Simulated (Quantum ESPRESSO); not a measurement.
# HfS2 (P-3m1): what a setting does to the phonons, part 3 of 8

Wanted: convergence of the phonon frequencies of HfS2 (P-3m1).

Quantum ESPRESSO 7.5; DFT LDA, scalar-relativistic, plane waves, PseudoDojo norm-conserving pseudopotentials.

So far, highest mode moved by the LO-TO term (cm⁻¹): step 7 (modes along a direction of q (1 0 0)) 300; step 8 (q direction 0×0×1) 327. The relaxed cell has a = 3.549, c = 5.675 Å (conventional setting).

## (9) The LO-TO splitting (1 1 1)

File dynmat.in:

```
&input
   fildyn = 'g.dyn'
   asr = 'crystal'
   fileig = 'dynmat.eig'
   q(1) = 1.0
   q(2) = 1.0
   q(3) = 1.0
/
```

Command:

```sh
> dynmat.x -in dynmat.in > dynmat.out
```

Log:

```text
[banners, grids, parts of the stress and lines that vanish by symmetry left out]
[banner, memory and clock lines left out]
Program DYNMAT v.7.5

     Reading Dynamical Matrix from file g.dyn
     ...Force constants read
     ...epsilon and Z* read
     Acoustic Sum Rule: || Z*(ASR) - Z*(orig)|| =    8.136665E-02
     Acoustic Sum Rule: ||dyn(ASR) - dyn(orig)||=    4.023763E-06

     Polarizability (A^3 units)
     multiply by 0.235302 for Clausius-Mossotti correction
        57.914859    0.000000    0.000000
         0.000000   57.914859    0.000000
         0.000000    0.000000   28.298725

     IR activities are in (D/A)^2/amu units

# mode   [cm-1]    [THz]      IR
    1     -0.00   -0.0000    0.0000
    2      0.00    0.0000    0.0000
[...]
8    320.15    9.5979    5.7169
    9    334.79   10.0367    0.0000

[end of the log left out, with the tail of the file of modes that dynmat.x writes under the same name]
```

Run time: 0.52 s. Hardware: 1 thread of Arm Neoverse V2, shared host.

This step gave:

```
highest mode moved by the LO-TO term : 320.1 cm⁻¹
```

Zone-centre frequencies as printed; negative means imaginary. Modes:

| mode | frequency (cm⁻¹) |
| --- | --- |
| 1 | 0 |
| 2 | 0 |
| 3 | 0 |
| 4 | 154.7 |
| 5 | 265 |
| 6 | 265 |
| 7 | 267.2 |
| 8 | 320.1 |
| 9 | 334.8 |

The field moves 2 modes; the highest of them now lies at 320 cm⁻¹, where the highest that moved away lay at 309.

## (10) Self-consistent run for the response, cutoff 20 Ry

Energy, stress and frequencies converge at unlike rates, so the cutoff is scanned on the frequencies themselves.

File scf.in:

```
&control
   calculation = 'scf'
   prefix = 'x'
   outdir = './tmp'
   pseudo_dir = './pseudo'
   tprnfor = .true.
   tstress = .true.
/
&system
   ibrav = 0
   nat = 3
   ntyp = 2
   ecutwfc = 20.0
   occupations = 'fixed'
   nbnd = 14
/
&electrons
   conv_thr = 1.0d-12
   mixing_beta = 0.7
   electron_maxstep = 100
/
ATOMIC_SPECIES
 Hf    178.4900  Hf.upf
 S      32.0600  S.upf
CELL_PARAMETERS angstrom
     3.549497893    0.000000000    0.000000000
    -1.774748947    3.073955346    0.000000000
     0.000000000    0.000000000    5.675294518
ATOMIC_POSITIONS crystal
 Hf     0.000000000   0.000000000   0.000000000
 S      0.666666667   0.333333333   0.745994870
 S      0.333333333   0.666666667   0.254005130
K_POINTS automatic
 9 9 4 0 0 0
```

Command:

```sh
> OMP_NUM_THREADS=1 mpirun -n 8 pw.x -nk 8 -in scf.in > scf.out
```

Log:

```text
[banners, grids, parts of the stress and lines that vanish by symmetry left out]
[banner, memory and clock lines left out]
Program PWSCF v.7.5

[...]
kinetic-energy cutoff     =      20.0000  Ry
     charge density cutoff     =      80.0000  Ry
     scf convergence threshold =      1.0E-12
[...]
Exchange-correlation= SLA  PW   NOGX NOGC
                           (   1   4   0   0   0   0   0)
[...]
12 Sym. Ops., with inversion, found
[...]
number of k points=    43
[...]
End of self-consistent calculation
[...]
highest occupied, lowest unoccupied level (ev):     8.2785    8.9606
!    total energy              =    -157.08147200 Ry
[...]
convergence has been achieved in  13 iterations
[...]
atom    1 type  1   force =     0.00000000   -0.00000000    0.00000000
     atom    2 type  2   force =     0.00000000    0.00000000   -0.00198050
     atom    3 type  2   force =    -0.00000000   -0.00000000    0.00198050
     Total force =     0.002801     Total SCF correction =     0.000000
[...]
total   stress  (Ry/bohr**3)                   (kbar)     P=     -261.27
[...]
XML data file, charge density, pseudopotentials, collected wavefunctions
```

Wall time 1.7 s (8 MPI ranks).

## (11) Linear response at Γ, cutoff 20 Ry

It starts from a fresh copy of the ground state of step 10.

File ph.in:

```
phonons
&inputph
   prefix = 'x'
   outdir = './tmp'
   fildyn = 's.dyn'
   tr2_ph = 1.0d-18
   epsil = .true.
/
0.000000000000 0.000000000000 0.000000000000
```

Command:

```sh
> OMP_NUM_THREADS=1 mpirun -n 8 ph.x -nk 8 -in ph.in > ph.out
```

Log:

```text
[banners, grids, parts of the stress and lines that vanish by symmetry left out]
[banner, memory and clock lines left out]
Program PHONON v.7.5

[...]
Exchange-correlation= PW
                           (   1   4   0   0   0   0   0)
[...]
kinetic-energy cut-off    =      20.0000  Ry
     charge density cut-off    =      80.0000  Ry
     convergence threshold     =      1.0E-18
[...]
Exchange-correlation= PW
                           (   1   4   0   0   0   0   0)
[...]
q = (   0.0000000   0.0000000   0.0000000 )
     13 Sym.Ops. (with q -> -q+G )
     G cutoff =   91.1721  (   5119 G-vectors)     FFT grid: ( 20, 20, 32)
     number of k points=    43
[...]
Mode symmetry, D_3d (-3m)  point group:
[...]
Dielectric constant
[...]
End of electric fields calculation
          Dielectric constant in cartesian axis
          (      12.329706626       0.000000002       0.000000000 )
[...]
atom    2  S     Mean Z*:       -2.69616
[...]
atom    3  S     Mean Z*:       -2.69616
[...]
q = (    0.000000000   0.000000000   0.000000000 )
[...]
freq (    1) =      -0.091658 [THz] =      -3.057389 [cm-1]
     freq (    2) =      -0.030432 [THz] =      -1.015086 [cm-1]
     freq (    3) =      -0.030432 [THz] =      -1.015086 [cm-1]
     freq (    4) =       4.783108 [THz] =     159.547309 [cm-1]
     freq (    5) =       4.783108 [THz] =     159.547309 [cm-1]
     freq (    6) =       7.959477 [THz] =     265.499575 [cm-1]
     freq (    7) =       7.959477 [THz] =     265.499575 [cm-1]
     freq (    8) =       9.255798 [THz] =     308.740183 [cm-1]
     freq (    9) =      10.059113 [THz] =     335.535899 [cm-1]
[...]
Mode symmetry, D_3d (-3m)  point group:
     freq (   1-   1) =         -3.1  [cm-1]   --> A_2u L_2'       I
     freq (   2-   3) =         -1.0  [cm-1]   --> E_u  L_3'       I
     freq (   4-   5) =        159.5  [cm-1]   --> E_u  L_3'       I
     freq (   6-   7) =        265.5  [cm-1]   --> E_g  L_3        R
     freq (   8-   8) =        308.7  [cm-1]   --> A_2u L_2'       I
     freq (   9-   9) =        335.5  [cm-1]   --> A_1g L_1        R
```

The job ended after 22 s (8 MPI ranks).

## (12) Self-consistent run for the response, cutoff 29 Ry

Changes to scf.in since step 10:

```diff
@@ -12,3 +12,3 @@
    ntyp = 2
-   ecutwfc = 20.0
+   ecutwfc = 29.0
    occupations = 'fixed'
```

Command:

```sh
> OMP_NUM_THREADS=1 mpirun -n 8 pw.x -nk 8 -in scf.in > scf.out
```

Log:

```text
[banners, grids, parts of the stress and lines that vanish by symmetry left out]
[banner, memory and clock lines left out]
Program PWSCF v.7.5

[...]
kinetic-energy cutoff     =      29.0000  Ry
     charge density cutoff     =     116.0000  Ry
     scf convergence threshold =      1.0E-12
[...]
Exchange-correlation= SLA  PW   NOGX NOGC
                           (   1   4   0   0   0   0   0)
[...]
12 Sym. Ops., with inversion, found
[...]
number of k points=    43
[...]
End of self-consistent calculation
[...]
highest occupied, lowest unoccupied level (ev):     8.2802    8.9258
!    total energy              =    -157.38148362 Ry
[...]
convergence has been achieved in  14 iterations
[...]
atom    1 type  1   force =    -0.00000000    0.00000000    0.00000000
     atom    2 type  2   force =     0.00000000    0.00000000   -0.00106493
     atom    3 type  2   force =    -0.00000000   -0.00000000    0.00106493
     Total force =     0.001506     Total SCF correction =     0.000001
[...]
total   stress  (Ry/bohr**3)                   (kbar)     P=     -118.41
[...]
XML data file, charge density, pseudopotentials, collected wavefunctions
```

The job ended after 3.1 s (8 MPI ranks).

## (13) Linear response at Γ, cutoff 29 Ry

It starts from a fresh copy of the ground state of step 12.

ph.in is that of step 11.

Command:

```sh
> OMP_NUM_THREADS=1 mpirun -n 8 ph.x -nk 8 -in ph.in > ph.out
```

Log:

```text
[banners, grids, parts of the stress and lines that vanish by symmetry left out]
[banner, memory and clock lines left out]
Program PHONON v.7.5

[...]
Exchange-correlation= PW
                           (   1   4   0   0   0   0   0)
[...]
kinetic-energy cut-off    =      29.0000  Ry
     charge density cut-off    =     116.0000  Ry
     convergence threshold     =      1.0E-18
[...]
Exchange-correlation= PW
                           (   1   4   0   0   0   0   0)
[...]
q = (   0.0000000   0.0000000   0.0000000 )
     13 Sym.Ops. (with q -> -q+G )
     G cutoff =  132.1995  (   8869 G-vectors)     FFT grid: ( 24, 24, 40)
     number of k points=    43
[...]
Mode symmetry, D_3d (-3m)  point group:
[...]
Dielectric constant
[...]
End of electric fields calculation
          Dielectric constant in cartesian axis
          (      12.830845179       0.000000002       0.000000000 )
[...]
atom    2  S     Mean Z*:       -2.73070
[...]
atom    3  S     Mean Z*:       -2.73070
[...]
q = (    0.000000000   0.000000000   0.000000000 )
[...]
freq (    1) =       0.011392 [THz] =       0.380005 [cm-1]
     freq (    2) =       0.011392 [THz] =       0.380005 [cm-1]
     freq (    3) =       0.015667 [THz] =       0.522597 [cm-1]
     freq (    4) =       4.648396 [THz] =     155.053808 [cm-1]
     freq (    5) =       4.648396 [THz] =     155.053808 [cm-1]
     freq (    6) =       7.963342 [THz] =     265.628484 [cm-1]
     freq (    7) =       7.963342 [THz] =     265.628484 [cm-1]
     freq (    8) =       9.242661 [THz] =     308.301975 [cm-1]
     freq (    9) =      10.067914 [THz] =     335.829475 [cm-1]
[...]
Mode symmetry, D_3d (-3m)  point group:
     freq (   1-   2) =          0.4  [cm-1]   --> E_u  L_3'       I
     freq (   3-   3) =          0.5  [cm-1]   --> A_2u L_2'       I
     freq (   4-   5) =        155.1  [cm-1]   --> E_u  L_3'       I
     freq (   6-   7) =        265.6  [cm-1]   --> E_g  L_3        R
     freq (   8-   8) =        308.3  [cm-1]   --> A_2u L_2'       I
     freq (   9-   9) =        335.8  [cm-1]   --> A_1g L_1        R
```

Run time: 62 s. Hardware: 8 MPI ranks.

## (14) Ground state, cutoff 38 Ry

Changes to scf.in since step 12:

```diff
@@ -12,3 +12,3 @@
    ntyp = 2
-   ecutwfc = 29.0
+   ecutwfc = 38.0
    occupations = 'fixed'
```

Command:

```sh
> OMP_NUM_THREADS=1 mpirun -n 8 pw.x -nk 8 -in scf.in > scf.out
```

Log:

```text
[banners, grids, parts of the stress and lines that vanish by symmetry left out]
[banner, memory and clock lines left out]
Program PWSCF v.7.5

[...]
kinetic-energy cutoff     =      38.0000  Ry
     charge density cutoff     =     152.0000  Ry
     scf convergence threshold =      1.0E-12
[...]
Exchange-correlation= SLA  PW   NOGX NOGC
                           (   1   4   0   0   0   0   0)
[...]
12 Sym. Ops., with inversion, found
[...]
number of k points=    43
[...]
End of self-consistent calculation
[...]
highest occupied, lowest unoccupied level (ev):     8.2774    8.9296
!    total energy              =    -157.46661490 Ry
[...]
convergence has been achieved in  15 iterations
[...]
atom    1 type  1   force =     0.00000000    0.00000000    0.00000000
     atom    2 type  2   force =     0.00000000    0.00000000   -0.00000128
     atom    3 type  2   force =    -0.00000000   -0.00000000    0.00000128
     Total force =     0.000002     Total SCF correction =     0.000000
[...]
total   stress  (Ry/bohr**3)                   (kbar)     P=      -34.06
[...]
XML data file, charge density, pseudopotentials, collected wavefunctions
```

Wall time 5 s (8 MPI ranks); 38 s of CPU time.

## (15) Linear response at Γ, cutoff 38 Ry

It starts from a fresh copy of the ground state of step 14.

ph.in is that of step 13.

Command:

```sh
> OMP_NUM_THREADS=1 mpirun -n 8 ph.x -nk 8 -in ph.in > ph.out
```

Log:

```text
[banners, grids, parts of the stress and lines that vanish by symmetry left out]
[banner, memory and clock lines left out]
Program PHONON v.7.5

[...]
Exchange-correlation= PW
                           (   1   4   0   0   0   0   0)
[...]
kinetic-energy cut-off    =      38.0000  Ry
     charge density cut-off    =     152.0000  Ry
     convergence threshold     =      1.0E-18
[...]
Exchange-correlation= PW
                           (   1   4   0   0   0   0   0)
[...]
q = (   0.0000000   0.0000000   0.0000000 )
     13 Sym.Ops. (with q -> -q+G )
     G cutoff =  173.2269  (  13189 G-vectors)     FFT grid: ( 27, 27, 45)
     number of k points=    43
[...]
Mode symmetry, D_3d (-3m)  point group:
[...]
Dielectric constant
[...]
End of electric fields calculation
          Dielectric constant in cartesian axis
          (      12.781974668       0.000000002      -0.000000000 )
[...]
atom    2  S     Mean Z*:       -2.72401
[...]
atom    3  S     Mean Z*:       -2.72401
[...]
q = (    0.000000000   0.000000000   0.000000000 )
[...]
freq (    1) =       0.016397 [THz] =       0.546940 [cm-1]
     freq (    2) =       0.020965 [THz] =       0.699315 [cm-1]
     freq (    3) =       0.020965 [THz] =       0.699315 [cm-1]
     freq (    4) =       4.636391 [THz] =     154.653356 [cm-1]
     freq (    5) =       4.636391 [THz] =     154.653356 [cm-1]
     freq (    6) =       7.951004 [THz] =     265.216955 [cm-1]
     freq (    7) =       7.951004 [THz] =     265.216955 [cm-1]
     freq (    8) =       9.253276 [THz] =     308.656057 [cm-1]
     freq (    9) =      10.042385 [THz] =     334.977921 [cm-1]
[...]
Mode symmetry, D_3d (-3m)  point group:
     freq (   1-   1) =          0.5  [cm-1]   --> A_2u L_2'       I
     freq (   2-   3) =          0.7  [cm-1]   --> E_u  L_3'       I
     freq (   4-   5) =        154.7  [cm-1]   --> E_u  L_3'       I
     freq (   6-   7) =        265.2  [cm-1]   --> E_g  L_3        R
     freq (   8-   8) =        308.7  [cm-1]   --> A_2u L_2'       I
     freq (   9-   9) =        335.0  [cm-1]   --> A_1g L_1        R
```

Run time: 1.7 min. Hardware: 8 MPI ranks; 14 min of CPU time.

## (16) Ground state, cutoff 46 Ry

Changes to scf.in since step 14:

```diff
@@ -12,3 +12,3 @@
    ntyp = 2
-   ecutwfc = 38.0
+   ecutwfc = 46.0
    occupations = 'fixed'
```

Command:

```sh
> OMP_NUM_THREADS=1 mpirun -n 8 pw.x -nk 8 -in scf.in > scf.out
```

Log:

```text
[banners, grids, parts of the stress and lines that vanish by symmetry left out]
[banner, memory and clock lines left out]
Program PWSCF v.7.5

[...]
kinetic-energy cutoff     =      46.0000  Ry
     charge density cutoff     =     184.0000  Ry
     scf convergence threshold =      1.0E-12
[...]
Exchange-correlation= SLA  PW   NOGX NOGC
                           (   1   4   0   0   0   0   0)
[...]
12 Sym. Ops., with inversion, found
[...]
number of k points=    43
[...]
End of self-consistent calculation
[...]
highest occupied, lowest unoccupied level (ev):     8.2767    8.9308
!    total energy              =    -157.48112315 Ry
[...]
convergence has been achieved in  15 iterations
[...]
atom    1 type  1   force =     0.00000000    0.00000000    0.00000000
     atom    2 type  2   force =     0.00000000    0.00000000   -0.00003398
     atom    3 type  2   force =     0.00000000   -0.00000000    0.00003398
     Total force =     0.000048     Total SCF correction =     0.000000
[...]
total   stress  (Ry/bohr**3)                   (kbar)     P=       -6.32
[...]
XML data file, charge density, pseudopotentials, collected wavefunctions
```

It took 5.6 s on 8 MPI ranks.

## (17) Linear response at Γ, cutoff 46 Ry

It starts from a fresh copy of the ground state of step 16.

ph.in is that of step 15.

Command:

```sh
> OMP_NUM_THREADS=1 mpirun -n 8 ph.x -nk 8 -in ph.in > ph.out
```

Log:

```text
[banners, grids, parts of the stress and lines that vanish by symmetry left out]
[banner, memory and clock lines left out]
Program PHONON v.7.5

[...]
Exchange-correlation= PW
                           (   1   4   0   0   0   0   0)
[...]
kinetic-energy cut-off    =      46.0000  Ry
     charge density cut-off    =     184.0000  Ry
     convergence threshold     =      1.0E-18
[...]
Exchange-correlation= PW
                           (   1   4   0   0   0   0   0)
[...]
q = (   0.0000000   0.0000000   0.0000000 )
     13 Sym.Ops. (with q -> -q+G )
     G cutoff =  209.6958  (  17597 G-vectors)     FFT grid: ( 30, 30, 48)
     number of k points=    43
[...]
Mode symmetry, D_3d (-3m)  point group:
[...]
Dielectric constant
[...]
End of electric fields calculation
          Dielectric constant in cartesian axis
          (      12.758564011       0.000000002       0.000000000 )
[...]
atom    2  S     Mean Z*:       -2.71856
[...]
atom    3  S     Mean Z*:       -2.71856
[...]
q = (    0.000000000   0.000000000   0.000000000 )
[...]
freq (    1) =       0.020038 [THz] =       0.668398 [cm-1]
     freq (    2) =       0.024152 [THz] =       0.805609 [cm-1]
     freq (    3) =       0.024152 [THz] =       0.805609 [cm-1]
     freq (    4) =       4.631601 [THz] =     154.493568 [cm-1]
     freq (    5) =       4.631601 [THz] =     154.493568 [cm-1]
     freq (    6) =       7.943142 [THz] =     264.954705 [cm-1]
     freq (    7) =       7.943142 [THz] =     264.954705 [cm-1]
     freq (    8) =       9.249192 [THz] =     308.519851 [cm-1]
     freq (    9) =      10.033397 [THz] =     334.678107 [cm-1]
[...]
Mode symmetry, D_3d (-3m)  point group:
     freq (   1-   1) =          0.7  [cm-1]   --> A_2u L_2'       I
     freq (   2-   3) =          0.8  [cm-1]   --> E_u  L_3'       I
     freq (   4-   5) =        154.5  [cm-1]   --> E_u  L_3'       I
     freq (   6-   7) =        265.0  [cm-1]   --> E_g  L_3        R
     freq (   8-   8) =        308.5  [cm-1]   --> A_2u L_2'       I
     freq (   9-   9) =        334.7  [cm-1]   --> A_1g L_1        R
```

Run time: 2.1 min. Hardware: 8 MPI ranks; 16 min of CPU time.

The highest optical mode without the LO-TO term lies at 334.7 cm⁻¹, -0.3 from the run before, and the lowest at 154.5 cm⁻¹.

## (18) Zone-centre response, cutoff 58 Ry

It starts from a fresh copy of the ground state of step 4.

ph.in is that of step 17.

Log:

```text
[banners, grids, parts of the stress and lines that vanish by symmetry left out]
[banner, memory and clock lines left out]
Program PHONON v.7.5

[...]
Exchange-correlation= PW
                           (   1   4   0   0   0   0   0)
[...]
kinetic-energy cut-off    =      58.0000  Ry
     charge density cut-off    =     232.0000  Ry
     convergence threshold     =      1.0E-18
[...]
Exchange-correlation= PW
                           (   1   4   0   0   0   0   0)
[...]
q = (   0.0000000   0.0000000   0.0000000 )
     13 Sym.Ops. (with q -> -q+G )
     G cutoff =  264.3990  (  24915 G-vectors)     FFT grid: ( 36, 36, 54)
     number of k points=    43
[...]
Mode symmetry, D_3d (-3m)  point group:
[...]
Dielectric constant
[...]
End of electric fields calculation
          Dielectric constant in cartesian axis
          (      12.752952646       0.000000002       0.000000000 )
[...]
atom    2  S     Mean Z*:       -2.71750
[...]
atom    3  S     Mean Z*:       -2.71750
[...]
q = (    0.000000000   0.000000000   0.000000000 )
[...]
freq (    1) =      -0.013582 [THz] =      -0.453035 [cm-1]
     freq (    2) =       0.005852 [THz] =       0.195193 [cm-1]
     freq (    3) =       0.005852 [THz] =       0.195193 [cm-1]
     freq (    4) =       4.637062 [THz] =     154.675742 [cm-1]
     freq (    5) =       4.637062 [THz] =     154.675742 [cm-1]
     freq (    6) =       7.945652 [THz] =     265.038438 [cm-1]
     freq (    7) =       7.945652 [THz] =     265.038439 [cm-1]
     freq (    8) =       9.252194 [THz] =     308.619989 [cm-1]
     freq (    9) =      10.036736 [THz] =     334.789474 [cm-1]
[...]
Mode symmetry, D_3d (-3m)  point group:
     freq (   1-   1) =         -0.5  [cm-1]   --> A_2u L_2'       I
     freq (   2-   3) =          0.2  [cm-1]   --> E_u  L_3'       I
     freq (   4-   5) =        154.7  [cm-1]   --> E_u  L_3'       I
     freq (   6-   7) =        265.0  [cm-1]   --> E_g  L_3        R
     freq (   8-   8) =        308.6  [cm-1]   --> A_2u L_2'       I
     freq (   9-   9) =        334.8  [cm-1]   --> A_1g L_1        R
```

The job ended after 3.4 min (8 MPI ranks).

The highest optical mode without the LO-TO term lies at 334.8 cm⁻¹, +0.1 from the run before, and the lowest at 154.7 cm⁻¹.

## (19) Self-consistent run for the response, cutoff 72 Ry

Changes to scf.in since step 16:

```diff
@@ -12,3 +12,3 @@
    ntyp = 2
-   ecutwfc = 46.0
+   ecutwfc = 72.0
    occupations = 'fixed'
```

Command:

```sh
> OMP_NUM_THREADS=1 mpirun -n 8 pw.x -nk 8 -in scf.in > scf.out
```

Log:

```text
[banners, grids, parts of the stress and lines that vanish by symmetry left out]
[banner, memory and clock lines left out]
Program PWSCF v.7.5

[...]
kinetic-energy cutoff     =      72.0000  Ry
     charge density cutoff     =     288.0000  Ry
     scf convergence threshold =      1.0E-12
[...]
Exchange-correlation= SLA  PW   NOGX NOGC
                           (   1   4   0   0   0   0   0)
[...]
12 Sym. Ops., with inversion, found
[...]
number of k points=    43
[...]
End of self-consistent calculation
[...]
highest occupied, lowest unoccupied level (ev):     8.2764    8.9310
!    total energy              =    -157.48297471 Ry
[...]
convergence has been achieved in  15 iterations
[...]
atom    1 type  1   force =     0.00000000    0.00000000    0.00000000
     atom    2 type  2   force =    -0.00000000   -0.00000000    0.00001026
     atom    3 type  2   force =    -0.00000000   -0.00000000   -0.00001026
     Total force =     0.000015     Total SCF correction =     0.000000
[...]
total   stress  (Ry/bohr**3)                   (kbar)     P=       -0.05
[...]
XML data file, charge density, pseudopotentials, collected wavefunctions
```

Elapsed: 12 s, on 8 MPI ranks.

[end of part 3 of 8]

[Host names and launcher messages were left out of these logs when they were recorded.]

[Logs are printed without paths, hosts, clocks, repeated set-up lines and the standing remarks that a program may print on its own settings, such as how far it seeks lower states.]

[Hosts, paths, dates, database ids (printed as entryN), source tags and the programs' standing remarks are cut or masked in the printed files.]
